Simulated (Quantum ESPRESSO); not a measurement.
# ZrO2 (P4_2/nmc): Raman and infrared activity, part 2 of 3

Wanted: vibrational spectra of ZrO2 (P4_2/nmc) from linear and non-linear response.

Quantum ESPRESSO 8.0 development, patched; DFT LDA, scalar-relativistic, plane waves, PseudoDojo norm-conserving pseudopotentials.

So far. Step 2 (A probe with smearing): A gap of 3.9 eV opens on this mesh, so the crystal is taken as an insulator; the start stands at -7.9 GPa. Step 4 (Self-consistent run for the response): The cell stands at -0.043 GPa, close enough for phonons. The relaxed cell has a = 3.556, c = 5.108 Å (conventional setting).

### Step 5. Zone-centre response

At q = 0 one unit cell holds all displacements; symmetry groups them into irreducible representations that are solved one by one. The response to a field gives ε∞ and the Born charges, which polar modes need. Third-order response adds the Raman tensors.

Input file ph.in:

```
phonons
 &inputph
    prefix='x',
    outdir='./tmp',
    fildyn='g.dyn',
    tr2_ph=1.0d-18,
    epsil=.true.,
    lraman=.true.,
    elop=.true.,
 /
0.000000000000 0.000000000000 0.000000000000
```

Launch:

```
> OMP_NUM_THREADS=1 mpirun -n 8 ph.x -nk 8 -in ph.in > ph.out
```

Log:

```text
[banners, grids, parts of the stress and lines that vanish by symmetry left out]
[banner, memory and clock lines left out]
Program PHONON v.8.0dev

[...]
(   1q-points):
[...]
Exchange-correlation= PW
                           (   1   4   0   0   0   0   0)
[...]
kinetic-energy cut-off    =      84.0000  Ry
     charge density cut-off    =     336.0000  Ry
     convergence threshold     =      1.0E-18
[...]
Exchange-correlation= PW
                           (   1   4   0   0   0   0   0)
[...]
q = (   0.0000000   0.0000000   0.0000000 )
     17 Sym.Ops. (with q -> -q+G )
     G cutoff =  384.3338  (  45385 G-vectors)     FFT grid: ( 40, 40, 60)
     number of k points=    45
[...]
Mode symmetry, D_4h(4/mmm) point group:
[...]
Dielectric constant
[...]
End of electric fields calculation
          Dielectric constant in cartesian axis
          (       5.735289417       0.000000000       0.000000000 )
          (       0.000000000       5.735289417       0.000000000 )
          (       0.000000000       0.000000000       5.232105527 )
          Effective charges (d Force / dE) in cartesian axis without acoustic sum rule applied (asr)
           atom    1  Zr    Mean Z*:        5.52542
      Ex  (        5.74344       -0.00000        0.00000 )
      Ey  (        0.00000        5.74344        0.00000 )
      Ez  (        0.00000        0.00000        5.08940 )
           atom    2  Zr    Mean Z*:        5.52542
      Ex  (        5.74344        0.00000        0.00000 )
      Ey  (        0.00000        5.74344        0.00000 )
      Ez  (        0.00000        0.00000        5.08940 )
           atom    3  O     Mean Z*:       -2.76329
      Ex  (       -2.19528        0.00000        0.00000 )
      Ey  (        0.00000       -3.54828        0.00000 )
      Ez  (        0.00000        0.00000       -2.54630 )
           atom    4  O     Mean Z*:       -2.76329
      Ex  (       -3.54828       -0.00000        0.00000 )
      Ey  (        0.00000       -2.19528        0.00000 )
      Ez  (        0.00000        0.00000       -2.54630 )
           atom    5  O     Mean Z*:       -2.76329
      Ex  (       -2.19528        0.00000        0.00000 )
      Ey  (        0.00000       -3.54828        0.00000 )
      Ez  (        0.00000        0.00000       -2.54630 )
           atom    6  O     Mean Z*:       -2.76329
      Ex  (       -3.54828        0.00000        0.00000 )
      Ey  (        0.00000       -2.19528        0.00000 )
      Ez  (        0.00000        0.00000       -2.54630 )
          Effective charges Sum: Mean:       -0.00230
[...]
Effective charges (d Force / dE) in cartesian axis with asr applied:
           atom    1  Zr    Mean Z*:        5.52581
[...]
atom    2  Zr    Mean Z*:        5.52581
[...]
atom    3  O     Mean Z*:       -2.76290
[...]
atom    4  O     Mean Z*:       -2.76290
[...]
atom    5  O     Mean Z*:       -2.76290
[...]
atom    6  O     Mean Z*:       -2.76290
[...]
Dielectric constant from finite-differences
          (       5.735360072       0.000000000       0.000000000 )
          (       0.000000000       5.735360072       0.000000000 )
          (       0.000000000       0.000000000       5.232089615 )
[...]
(       0.000000000       0.000000000       0.000000000 )
          (       0.000000000       0.000000000       0.000000000 )
          (       0.000000000       0.000000000       0.000000000 )
          (       0.000000000       0.000000000      -0.000000000 )
          (       0.000000000       0.000000000       0.000000000 )
          (      -0.000000000       0.000000000       0.000000000 )
          (       0.000000000       0.000000000       0.000000000 )
          (       0.000000000       0.000000000       0.000000000 )
[...]
(       0.000000000       0.000000000      -0.297972677 )
          (       0.000000000      -0.297972677       0.000000000 )
          (       0.223370774       0.000000000       0.000000000 )
          (       0.000000000      -0.312353238       0.000000000 )
          (       0.000000000       0.000000000      -0.567585899 )
[...]
Representation #   1 mode #   1
[...]
End of self-consistent calculation
     Convergence has been achieved
     Representation #   2 mode #   2
[...]
End of self-consistent calculation
     Convergence has been achieved
     Representation #   3 mode #   3
[...]
End of self-consistent calculation
     Convergence has been achieved
     Representation #   4 modes #   4   5
[...]
End of self-consistent calculation
     Convergence has been achieved
     Representation #   5 modes #   6   7
[...]
Convergence has been achieved
     Representation #   6 modes #   8   9
[...]
Convergence has been achieved
     Representation #   7 mode #  10
[...]
Convergence has been achieved
     Representation #   8 mode #  11
[...]
Convergence has been achieved
     Representation #   9 mode #  12
[...]
Convergence has been achieved
     Representation #  10 modes #  13  14
[...]
Convergence has been achieved
     Representation #  11 modes #  15  16
[...]
End of self-consistent calculation
     Convergence has been achieved
     Representation #  12 modes #  17  18
[...]
End of self-consistent calculation
     Convergence has been achieved
[...]
Dielectric constant in cartesian axis
          (       5.735289417       0.000000000       0.000000000 )
          (       0.000000000       5.735289417       0.000000000 )
          (       0.000000000       0.000000000       5.232105527 )
          Effective charges (d Force / dE) in cartesian axis without acoustic sum rule applied (asr)
           atom    1  Zr    Mean Z*:        5.52542
      Ex  (        5.74344       -0.00000        0.00000 )
      Ey  (        0.00000        5.74344        0.00000 )
      Ez  (        0.00000        0.00000        5.08940 )
           atom    2  Zr    Mean Z*:        5.52542
      Ex  (        5.74344        0.00000        0.00000 )
      Ey  (        0.00000        5.74344        0.00000 )
      Ez  (        0.00000        0.00000        5.08940 )
           atom    3  O     Mean Z*:       -2.76329
      Ex  (       -2.19528        0.00000        0.00000 )
      Ey  (        0.00000       -3.54828        0.00000 )
      Ez  (        0.00000        0.00000       -2.54630 )
           atom    4  O     Mean Z*:       -2.76329
      Ex  (       -3.54828       -0.00000        0.00000 )
      Ey  (        0.00000       -2.19528        0.00000 )
      Ez  (        0.00000        0.00000       -2.54630 )
           atom    5  O     Mean Z*:       -2.76329
      Ex  (       -2.19528        0.00000        0.00000 )
      Ey  (        0.00000       -3.54828        0.00000 )
      Ez  (        0.00000        0.00000       -2.54630 )
           atom    6  O     Mean Z*:       -2.76329
      Ex  (       -3.54828        0.00000        0.00000 )
      Ey  (        0.00000       -2.19528        0.00000 )
      Ez  (        0.00000        0.00000       -2.54630 )
          Effective charges Sum: Mean:       -0.00230
[...]
Effective charges (d Force / dE) in cartesian axis with asr applied:
           atom    1  Zr    Mean Z*:        5.52581
[...]
atom    2  Zr    Mean Z*:        5.52581
[...]
atom    3  O     Mean Z*:       -2.76290
[...]
atom    4  O     Mean Z*:       -2.76290
[...]
atom    5  O     Mean Z*:       -2.76290
[...]
atom    6  O     Mean Z*:       -2.76290
[...]
q = (    0.000000000   0.000000000   0.000000000 )
[...]
freq (    1) =      -0.093054 [THz] =      -3.103934 [cm-1]
     freq (    2) =      -0.093054 [THz] =      -3.103934 [cm-1]
     freq (    3) =       0.070561 [THz] =       2.353653 [cm-1]
     freq (    4) =       4.309040 [THz] =     143.734114 [cm-1]
     freq (    5) =       4.309040 [THz] =     143.734114 [cm-1]
     freq (    6) =       4.383370 [THz] =     146.213491 [cm-1]
     freq (    7) =       4.383370 [THz] =     146.213491 [cm-1]
     freq (    8) =       7.979318 [THz] =     266.161386 [cm-1]
     freq (    9) =       9.690336 [THz] =     323.234807 [cm-1]
     freq (   10) =      10.032434 [THz] =     334.645989 [cm-1]
     freq (   11) =      13.245603 [THz] =     441.825765 [cm-1]
     freq (   12) =      13.245603 [THz] =     441.825765 [cm-1]
     freq (   13) =      13.898968 [THz] =     463.619659 [cm-1]
     freq (   14) =      13.898968 [THz] =     463.619659 [cm-1]
     freq (   15) =      17.988293 [THz] =     600.024853 [cm-1]
     freq (   16) =      19.463542 [THz] =     649.233863 [cm-1]
     freq (   17) =      19.463542 [THz] =     649.233863 [cm-1]
     freq (   18) =      19.887685 [THz] =     663.381777 [cm-1]
[...]
Mode symmetry, D_4h(4/mmm) point group:
     freq (   1-   2) =         -3.1  [cm-1]   --> E_u  X_5' M_5'  I
     freq (   3-   3) =          2.4  [cm-1]   --> A_2u X_4' M_4'  I
     freq (   4-   5) =        143.7  [cm-1]   --> E_g  X_5  M_5   R
     freq (   6-   7) =        146.2  [cm-1]   --> E_u  X_5' M_5'  I
     freq (   8-   8) =        266.2  [cm-1]   --> A_1g X_1  M_1   R
     freq (   9-   9) =        323.2  [cm-1]   --> B_1g X_2  M_2   R
     freq (  10-  10) =        334.6  [cm-1]   --> A_2u X_4' M_4'  I
     freq (  11-  12) =        441.8  [cm-1]   --> E_u  X_5' M_5'  I
     freq (  13-  14) =        463.6  [cm-1]   --> E_g  X_5  M_5   R
     freq (  15-  15) =        600.0  [cm-1]   --> B_1g X_2  M_2   R
     freq (  16-  17) =        649.2  [cm-1]   --> E_g  X_5  M_5   R
     freq (  18-  18) =        663.4  [cm-1]   --> B_2u X_3' M_3'
```

The job ended after 29 min (8 MPI ranks of Arm Neoverse V2, shared host).

Numbers from this step:

```yaml
miss_of_the_charge_sum_rule: 0.006400 e
largest_acoustic_frequency_at_the_zone_centre_before_the_sum_rule: -3.1 cm⁻¹
highest_optical_zone_centre_mode_no_lo_to_term: 663.4 cm⁻¹
lowest_optical_zone_centre_mode: 143.7 cm⁻¹
mean_high_frequency_dielectric_constant: 5.568
largest_born_charge_in_size_third_of_the_trace: 5.525 e
```

Born charge (rows field, columns displacement), before the sum rule (e), principal values of the symmetric part by kind of site:

```
atom  atoms with these values    low  middle   high   mean
 Zr1                        2   5.09    5.74   5.74   5.53
  O3                        4  -3.55   -2.55  -2.20  -2.76
```

In full for O3:

```
-2.20  0.00  0.00
 0.00 -3.55  0.00
 0.00  0.00 -2.55
```

High-frequency dielectric tensor:

```
5.74 0.00 0.00
0.00 5.74 0.00
0.00 0.00 5.23
```

The acoustic modes at Γ come out as far as 3.1 cm⁻¹ from zero, where they should vanish, a small numerical error; the Born charges miss their sum rule by 0.0064 e, which is good.

### Step 6. Modes with the sum rule

A rigid shift of the crystal must cost nothing, but grids and finite bases break this; the acoustic sum rule is imposed before the matrix is diagonalised again. With Born charges the intensities follow, and the static dielectric tensor.

Input file dynmat.in:

```
 &input
    fildyn='g.dyn',
    asr='crystal',
    fileig='dynmat.eig',
    lperm=.true.,
 /
```

Launch:

```
> dynmat.x -in dynmat.in > dynmat.out
```

Log:

```text
[banner, memory and clock lines left out]
Program DYNMAT v.8.0dev

     Reading Dynamical Matrix from file g.dyn
     ...Force constants read
     ...epsilon and Z* read
     ...Raman cross sections read
     Acoustic Sum Rule: || Z*(ASR) - Z*(orig)|| =    2.622285E-03
     Acoustic Sum Rule: ||dyn(ASR) - dyn(orig)||=    7.120491E-05
     A direction for q was not specified:TO-LO splitting will be absent

     Polarizability (A^3 units)
     multiply by 0.396429 for Clausius-Mossotti correction (not under assume_isolated = 'mt')
        24.339056    0.000000    0.000000
         0.000000   24.339056    0.000000
         0.000000    0.000000   21.752726

     IR activities are in (D/A)^2/amu units
     Raman activities are in A^4/amu units
     multiply Raman by 0.024698 for Clausius-Mossotti correction (not under assume_isolated = 'mt')

# mode   [cm-1]    [THz]      IR          Raman   depol.fact
    1      0.00    0.0000    0.0000         0.0000    0.3825
    2      0.00    0.0000    0.0000         0.0000    0.7086
    3      0.00    0.0000    0.0000         0.0000    0.6256
    4    143.73    4.3090    0.0000         1.2487    0.7500
    5    143.73    4.3090    0.0000         1.2487    0.7500
    6    146.26    4.3849   24.0063         0.0000    0.7500
    7    146.26    4.3849   24.0063         0.0000    0.7500
    8    266.16    7.9793    0.0000        96.0196    0.2526
    9    323.23    9.6903    0.0000        19.2759    0.7500
   10    334.63   10.0319   50.4743         0.0000    0.6464
   11    441.84   13.2460   42.8882         0.0000    0.7208
   12    441.84   13.2460   42.8882         0.0000    0.7037
   13    463.62   13.8990    0.0000        19.7492    0.7500
   14    463.62   13.8990    0.0000        19.7492    0.7500
   15    600.02   17.9883    0.0000        24.6076    0.7500
   16    649.23   19.4635    0.0000        48.2545    0.7500
   17    649.23   19.4635    0.0000        48.2545    0.7500
   18    663.38   19.8877    0.0000         0.0000    0.7240

Electronic dielectric permittivity tensor (relative, adimensional)
         5.735289    0.000000    0.000000
         0.000000    5.735289    0.000000
         0.000000    0.000000    5.232106

 ... with zone-center polar mode contributions
        50.043689   -0.000000   -0.000000
        -0.000000   50.043689    0.000000
        -0.000000    0.000000   20.116503

[end of the log left out, with the tail of the file of modes that dynmat.x writes under the same name]
```

It took 0.46 s on 1 thread.

Numbers from this step:

```
mean static dielectric constant : 40.07
```

Unit eigenvectors of the mass-weighted matrix after the sum rule; no LO-TO term. Modes at Γ, with each element's share of the kinetic energy:

```
mode  frequency (cm⁻¹)  Zr %  O %
   1               0.0    74   26
   2               0.0    74   26
   3               0.0    74   26
   4             143.7    98    2
   5             143.7    98    2
   6             146.3    14   86
   7             146.3    14   86
   8             266.2     0  100
   9             323.2    93    7
  10             334.6    26   74
  11             441.8    12   88
  12             441.8    12   88
  13             463.6     1   99
  14             463.6     1   99
  15             600.0     7   93
  16             649.2     2   98
  17             649.2     2   98
  18             663.4     0  100
```

Displacements in mode 5 (143.7 cm⁻¹), the largest set to 1:
```
Zr1  0.95  1.00  0.00
Zr2 -0.95 -1.00  0.00
O3   0.20  0.29  0.00
O4  -0.28 -0.21  0.00
O5  -0.20 -0.29  0.00
O6   0.28  0.21  0.00
```

Displacements in mode 6 (146.3 cm⁻¹), the largest set to 1:
```
Zr1  0.01 -0.17  0.00
Zr2  0.01 -0.17  0.00
O3  -0.07 -0.02  0.00
O4   0.00  1.00  0.00
O5  -0.07 -0.02  0.00
O6   0.00  1.00  0.00
```

Degenerate modes summed, no LO-TO term. Infrared lines, with heights relative to the strongest:

```
position (cm⁻¹)  lines merged  IR intensity, relative
            144             2                     0.0
            146             2                      56
            266             1                     0.0
            323             1                     0.0
            335             1                      59
            442             2                     100
            464             2                     0.0
            600             1                     0.0
            649             2                     0.0
            663             1                     0.0
```

Degenerate modes summed. Raman lines, with heights relative to the strongest:

```
position (cm⁻¹)  lines merged  Raman activity, relative
            144             2                       2.6
            146             2                       0.0
            266             1                        99
            323             1                        20
            335             1                       0.0
            442             2                       0.0
            464             2                        41
            600             1                        25
            649             2                       100
            663             1                       0.0
```

Static dielectric tensor (ions relaxed, fixed cell):

```
50.04  0.00  0.00
 0.00 50.04  0.00
 0.00  0.00 20.12
```

The rule moves no optical mode by more than 0.1 cm⁻¹.

### Step 7. Sum rules set otherwise (asr simple)

The rule can be imposed in more than one way; the choices should agree where the raw error is small.

Input file dynmat.in:

```
 &input
    fildyn='g.dyn',
    asr='simple',
    fileig='dynmat.eig',
    lperm=.true.,
 /
```

Launch:

```
> dynmat.x -in dynmat.in > dynmat.out
```

Log:

```text
[banner, memory and clock lines left out]
Program DYNMAT v.8.0dev

     Reading Dynamical Matrix from file g.dyn
     ...Force constants read
     ...epsilon and Z* read
     ...Raman cross sections read
     A direction for q was not specified:TO-LO splitting will be absent

     Polarizability (A^3 units)
     multiply by 0.396429 for Clausius-Mossotti correction (not under assume_isolated = 'mt')
        24.339056    0.000000    0.000000
         0.000000   24.339056    0.000000
         0.000000    0.000000   21.752726

     IR activities are in (D/A)^2/amu units
     Raman activities are in A^4/amu units
     multiply Raman by 0.024698 for Clausius-Mossotti correction (not under assume_isolated = 'mt')

# mode   [cm-1]    [THz]      IR          Raman   depol.fact
    1     -0.00   -0.0000    0.0000         0.0000    0.2687
    2      0.00    0.0000    0.0000         0.0000    0.3554
    3      0.00    0.0000    0.0000         0.0000    0.3288
    4    143.73    4.3090    0.0000         1.2491    0.7500
    5    143.73    4.3090    0.0000         1.2491    0.7500
    6    146.34    4.3870   24.0128         0.0000    0.5187
    7    146.34    4.3870   24.0128         0.0000    0.7491
    8    266.12    7.9782    0.0000        96.0196    0.2526
    9    323.23    9.6903    0.0000        19.2768    0.7500
   10    334.62   10.0317   50.4743         0.0000    0.2848
   11    441.86   13.2467   42.8816         0.0000    0.5189
   12    441.86   13.2467   42.8816         0.0000    0.6880
   13    463.66   13.9003    0.0000        19.7491    0.7500
   14    463.66   13.9003    0.0000        19.7491    0.7500
   15    600.01   17.9878    0.0000        24.6067    0.7500
   16    649.26   19.4644    0.0000        48.2542    0.7500
   17    649.26   19.4644    0.0000        48.2542    0.7500
   18    663.37   19.8872    0.0000         0.0000    0.4444

Electronic dielectric permittivity tensor (relative, adimensional)
         5.735289    0.000000    0.000000
         0.000000    5.735289    0.000000
         0.000000    0.000000    5.232106

 ... with zone-center polar mode contributions
        50.015889   -0.000000    0.000000
        -0.000000   50.015889   -0.000000
         0.000000   -0.000000   20.116967

 [cm-1]
[end of the log left out, with the tail of the file of modes that dynmat.x writes under the same name]
```

It took 0.44 s on 1 thread.

Read from the output:

```yaml
mean_static_dielectric_constant: 40.05
```

Zone-centre frequencies as printed; negative means imaginary. Modes:

```
mode  frequency (cm⁻¹)
   1                 0
   2                 0
   3                 0
   4             143.7
   5             143.7
   6             146.3
   7             146.3
   8             266.1
   9             323.2
  10             334.6
  11             441.9
  12             441.9
  13             463.7
  14             463.7
  15               600
  16             649.3
  17             649.3
  18             663.4
```

Against the first rule no mode moves by more than 0.1 cm⁻¹.

(Continued in part 3 of 3.)

[Host names and launcher messages were left out of these logs when they were recorded.]

[Logs are printed without paths, hosts, clocks, repeated set-up lines and the standing remarks that a program may print on its own settings, such as how far it seeks lower states.]

[Hosts, paths, dates, database ids (printed as entryN), source tags and the programs' standing remarks are cut or masked in the printed files.]
